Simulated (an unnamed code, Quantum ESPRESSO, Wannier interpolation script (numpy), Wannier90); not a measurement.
# FeGe: Hall response at cheaper and tighter settings, part 2 of 2

Cheaper and tighter settings are run for FeGe. Which results move, and what do they cost?

unnamed code; PBE, plane waves, spinors with spin–orbit coupling; Wannier interpolation.

So far. Step 5 (SCF on spinors, the unnamed code): The run ends ferromagnetic, in the typed pattern. Step 5 (SCF on spinors, the unnamed code): Against the run before, the free energy moves by -556 meV an atom.

The database entry behind the starting cell differs from later determinations by our own check (about 0.2 % short), so it need not match the best structure at ambient conditions.

## Step 7: Berry-phase sums

Level of this step: Wannier interpolation of PBE plane-wave DFT on spinors with spin-orbit coupling, norm-conserving fully relativistic potentials; rigid bands, intrinsic parts; majority spin along the axis (Wannier interpolation script (numpy)).

The script again builds its own model from the overlaps and sums it.

File berry.in:

```
seed = w
model = projections
fermi_energy = 17.72087
temperature = 300
threads = 8
electrons = 48
moments = 0.014 -0.013 1.223  -0.014 0.013 1.223  -0.014 -0.013 1.223  0.014 0.013 1.223  -0.000 0.000 -0.053  0.000 -0.000 -0.053  0.000 0.000 -0.053  -0.000 -0.000 -0.053
meshes = 15 15 15  30 30 30  45 45 45
reduce_mesh = true
outer_window = 4.19 62.54
frozen_window = 4.19 20.72
subspace_iterations = 15
spread_steps = 150
start = atomic
broadening = 0.2
plane = -0.0 -0.5 -0.5  0 1 0  0 0 1
plane_points = 61
node_window = 0.2
node_mesh = 10
tight_binding_limit = true
bands_file = bands.tsv
path = 0 0 0  0 0.5 0  0.5 0.5 0  0 0 0  0.5 0.5 0.5  0 0.5 0
check_window = 1.5
```

Run with:

```bash
$ python berry.py berry.in
```

The log of the run:

```text
Wannier interpolation of Berry-phase quantities

 bands 318, functions 104, k-points 27 (3 3 3), neighbours 6
 states in the outer window: 226 to 245; frozen: 60 to 63
 subspace: Omega_I = 69.7500 A^2 after 15 iterations; least singular value of the projections 1.38e-01; spread descent 150 steps; share on the trial orbitals 0.9868
 total spread 88.7326 A^2
   n      centre (A)                     spread (A^2)
   1    0.3434    0.2698    0.4752     0.8703
   2    0.3590    0.2573    0.4681     0.8771
   3    2.0011    4.4192    2.8197     0.8703
   4    1.9855    4.4317    2.8126     0.8771
   5    2.6879    2.0747    4.2138     0.8703
   6    2.7035    2.0872    4.2209     0.8771
[...]
sums are averaged over 4 operations of the point group (2 with time reversal)
 Fermi level of the model for 48 electrons at 300 K: 17.7175 eV (-3 meV from the typed one)

 bands on the path within 1.5 eV of the Fermi level: miss against the run's own, r.m.s. 21.8 meV, largest 145 meV (3210 levels)
 model ready after 141 s

 anomalous Hall conductivity at the Fermi level (S/cm)
   mesh            T = 0: yz          zx          xy    |  T: yz          zx          xy       seconds   points summed
   15   15   15          0.0         0.0       -50.9  |         0.0         0.0       -39.1      19.7      3375
   30   30   30          0.0         0.0      -272.4  |         0.0         0.0       -41.4      54.8      9720
   45   45   45          0.0         0.0       -46.2  |         0.0         0.0       -68.1     145.2     25920
 mesh 15 15 15: spin Hall z:xy x:yz y:zx      21.5     149.7      99.3; orbital    1598.8    1546.0    1580.2; Nernst   0.000   0.000   0.450
 mesh 30 30 30: spin Hall z:xy x:yz y:zx      16.2     123.8     136.2; orbital    1624.8    1532.1    1586.3; Nernst   0.000   0.000   0.381
 mesh 45 45 45: spin Hall z:xy x:yz y:zx      15.1     132.5     146.4; orbital    1629.9    1535.9    1585.0; Nernst   0.000   0.000   0.493
 without the off-diagonal position elements, mesh 30 30 30, at T:         0.0         0.0       -41.7
 largest part removed by the averaging on the shifted mesh 15 15 15 (noise of model and mesh): ahc 13, shc 20, ohc 123

 at the Fermi level, T = 300 K: states below 48.000, density of states 7.906 /eV a cell
 anomalous Nernst conductivity yz zx xy (A/(m K)):     0.000     0.000     0.493
 plasma energies xx yy zz (eV):    2.265    2.278    2.263
 spin moment of the model (muB):    0.000    0.000    4.744
 orbital moment about the atoms (muB):   0.0000   0.0000   0.2062
 spin Hall conductivity ((hbar/e) S/cm); rows current, columns field
   x         0.0        0.0        0.0
             0.0        0.0      132.5
             0.0      -29.1        0.0
   y         0.0        0.0       18.9
             0.0        0.0        0.0
           146.4        0.0        0.0
   z         0.0       15.1        0.0
           -15.6        0.0        0.0
             0.0        0.0        0.0
 orbital (atom-centred) Hall conductivity ((hbar/e) S/cm); rows current, columns field
   x         0.0        0.0        0.0
             0.0        0.0     1535.9
             0.0    -1739.4        0.0
   y         0.0        0.0    -1832.0
             0.0        0.0        0.0
          1585.0        0.0        0.0
   z         0.0     1629.9        0.0
         -1828.0        0.0        0.0
             0.0        0.0        0.0
 Berry curvature dipole D_ab:  -0.0227   0.0000   0.0000   0.0000   0.0394   0.0000   0.0000   0.0000  -0.0287

[...]
curvature map on 61 x 61 points: largest |Omega| x y z (A^2)     1257.3      400.6      268.4

 touching points of neighbouring bands within 0.2 eV: 40 found (71 s; the search isn't exhaustive)
    k (fractional)              lower band  E-EF (eV)  Chern number
   0.0520  -0.4885   0.4090       51       0.121 line or unresolved
  -0.0313  -0.4903  -0.3897       49       0.124 line or unresolved
  -0.4797   0.2242   0.0254       47      -0.116 line or unresolved
  -0.3878  -0.3811  -0.2901       51       0.103 line or unresolved
  -0.4670  -0.4990  -0.4754       49      -0.113 line or unresolved
  -0.4481  -0.4681  -0.1113       51       0.113 line or unresolved
  -0.0100  -0.0014  -0.1798       47       0.059 line or unresolved
  -0.4898  -0.2207   0.3162       49       0.094 line or unresolved
   0.4106   0.3634   0.2830       48      -0.133 line or unresolved
  -0.4573  -0.3587   0.4845       51      -0.021 line or unresolved
   0.3852  -0.4984   0.2232       51       0.090 line or unresolved
  -0.4741  -0.4834   0.4435       48      -0.133 line or unresolved
  -0.2901   0.1641   0.4384       50       0.162 line or unresolved
  -0.4847   0.3364  -0.1542       49       0.118 line or unresolved
  -0.4979  -0.0006  -0.4065       50       0.144 line or unresolved
   0.1810   0.4972  -0.2206       47      -0.131 line or unresolved
   0.1191   0.0733  -0.1928       47       0.013 line or unresolved
  -0.1279  -0.4505  -0.4985       51       0.086 line or unresolved
  -0.0083  -0.1899  -0.1144       47       0.028 line or unresolved
  -0.4929  -0.3534  -0.2080       51       0.095 line or unresolved
   0.1535   0.3979   0.2942       49       0.107 line or unresolved
   0.3233  -0.4954   0.4237       48      -0.189 line or unresolved
  -0.0634   0.4602   0.4319       50       0.109 line or unresolved
  -0.2937   0.3880   0.3233       48      -0.108 line or unresolved
  -0.1845   0.0064   0.2171       48       0.139 line or unresolved
  -0.1560   0.3966   0.2920       49       0.104 line or unresolved
   0.3174  -0.0013   0.4044       50       0.185 line or unresolved
   0.2847  -0.3520  -0.2888       48      -0.067 line or unresolved
   0.1660   0.2400   0.1278       48       0.074 line or unresolved
  -0.4981   0.0025  -0.4113       50       0.137 line or unresolved
   0.0907  -0.4858  -0.3689       49       0.120 line or unresolved
  -0.3308  -0.2728   0.3081       48      -0.072 line or unresolved
  -0.3277   0.4992   0.2367       49       0.067 line or unresolved
  -0.4516  -0.4694  -0.4725       51      -0.074 line or unresolved
  -0.4644  -0.0051  -0.4386       51       0.140 line or unresolved
  -0.0469  -0.3841   0.4420       50       0.144 line or unresolved
   0.4830  -0.4153  -0.4714       51      -0.056 line or unresolved
   0.2967  -0.3888   0.3213       48      -0.110 line or unresolved
  -0.3318   0.0014   0.4417       49       0.157 line or unresolved
  -0.4683  -0.1413   0.3426       49       0.126 line or unresolved

 done after 523 s
```

The job ended after 8.7 min (8 threads of Arm Neoverse V1, shared host; peak memory 1.4 GiB).

The model follows the run's bands within 1.5 eV of the Fermi energy to 22 meV r.m.s. and 145 meV at worst, inside the 50 and 400 meV that were set as limits.

On the meshes from coarse to fine the Hall conductivity along the spin axis at 300 K reads -39, -41 and -68 S/cm. The last step changes it by about 39 %, so the sum is not converged.

On the meshes from coarse to fine the spin Hall component z:xy at 300 K reads 22, 16 and 15 (hbar/e) S/cm. The value is small, and the last step changes it by about 1.

## Step 8: Trends

| run | Hall conductivity along the spin axis (S/cm) | spin Hall conductivity ((hbar/e) S/cm) | miss along the path near the Fermi energy, r.m.s. (eV) |
| --- | --- | --- | --- |
| 860 eV, SCF 4×4×4, Wannier 3×3×3 | -53 | 19 | 0.0220 |
| 980 eV, SCF 5×5×5, Wannier 3×3×3 | -68 | 15 | 0.0218 |

The runs together. Table of anomalous Hall conductivity by shift of the Fermi energy, zero at the neutral filling:

| shift of the Fermi energy (eV) | 860 eV, SCF 4×4×4, Wannier 3×3×3 (S/cm) | 980 eV, SCF 5×5×5, Wannier 3×3×3 (S/cm) |
| --- | --- | --- |
| -1.50 | 190 | 149 |
| -1.40 | -74.1 | -124 |
| -1.35 | -273 | -327 |
| -1.25 | 11.8 | -11.7 |
| -1.20 | 151 | 125 |
| -1.10 | 145 | 54.8 |
| -1.00 | -174 | -190 |
| -0.95 | -164 | -174 |
| -0.85 | -185 | -208 |
| -0.75 | -273 | -327 |
| -0.70 | -532 | -525 |
| -0.60 | -693 | -603 |
| -0.55 | -525 | -465 |
| -0.45 | -349 | -325 |
| -0.35 | -447 | -411 |
| -0.30 | -413 | -429 |
| -0.20 | -275 | -258 |
| -0.10 | -47.4 | -29 |
| -0.05 | -34 | -25.2 |
| 0.00 | -53.3 | -68.1 |
| 0.05 | -77.8 | -95.7 |
| 0.10 | -62.5 | -70.3 |
| 0.20 | -14 | 11.3 |
| 0.30 | -10.7 | 44.3 |
| 0.35 | -45.8 | -14.2 |
| 0.45 | -115 | -96.1 |
| 0.55 | -121 | -119 |
| 0.60 | -120 | -146 |
| 0.70 | -184 | -237 |
| 0.75 | -203 | -129 |
| 0.85 | -95.9 | -62.3 |
| 0.95 | -77.6 | -97.7 |
| 1.00 | -81.7 | -48.6 |
| 1.10 | -94.5 | -75.4 |
| 1.20 | -82.3 | 3.4 |
| 1.25 | -81.3 | 51.5 |
| 1.35 | -29.5 | 47.1 |
| 1.40 | -72.2 | -17.5 |
| 1.50 | -98.2 | -71.4 |

## Step 9: Outcome

```yaml
hall_conductivity_along_the_spin_axis_860_ev_scf_4x4x4_wannier_3x3x3: -53 S/cm, in doubt
hall_conductivity_along_the_spin_axis_980_ev_scf_5x5x5_wannier_3x3x3: -68 S/cm, in doubt
```

From the first to the last of the runs compared the Hall conductivity along the spin axis goes from -53 to -68 S/cm; the last two runs differ by about 15, less than the last mesh step of their own sums (27), so at the Fermi energy no effect of these settings is shown. In doubt for 860 eV, SCF 4×4×4, Wannier 3×3×3: the Hall value (not converged in the mesh; on the coarsest mesh the averaging over the point group removed a part that isn't small against it) and the spin Hall value (on the coarsest mesh the averaging over the point group removed a part that isn't small against it). In doubt for 980 eV, SCF 5×5×5, Wannier 3×3×3: the Hall value (not converged in the mesh) and the spin Hall value (on the coarsest mesh the averaging over the point group removed a part that isn't small against it). The spin Hall value goes 19? → 15? (? marks a value in doubt). Even the last cutoff lies under the one recommended for the potentials. The net moment goes 4.56 → 4.60 μB, and the miss along the path 22 → 22 meV. Only the intrinsic part is computed; wherever there are carriers, scattering adds side-jump and skew parts of either sign. The typed magnetic state was kept; it was not shown to be the lowest, and a real sample may order otherwise.

[Logs and program files are shortened in this print: banners, set-up blocks, solver, clock and traceback lines can be left out without a mark of their own.]

[Logs are printed without paths, hosts, clocks, repeated set-up lines and the standing remarks that a program may print on its own settings, such as how far it seeks lower states.]

[Hosts, paths, dates, database ids (printed as entryN), source tags and the programs' standing remarks are cut or masked in the printed files.]

[Where a cell is said to come from a database of computed structures, the database is the Materials Project.]

[Lattice constants of own cells that a recipe calls measured were typed without a cited source.]

[This study's Quantum ESPRESSO runs used version 7.5.]
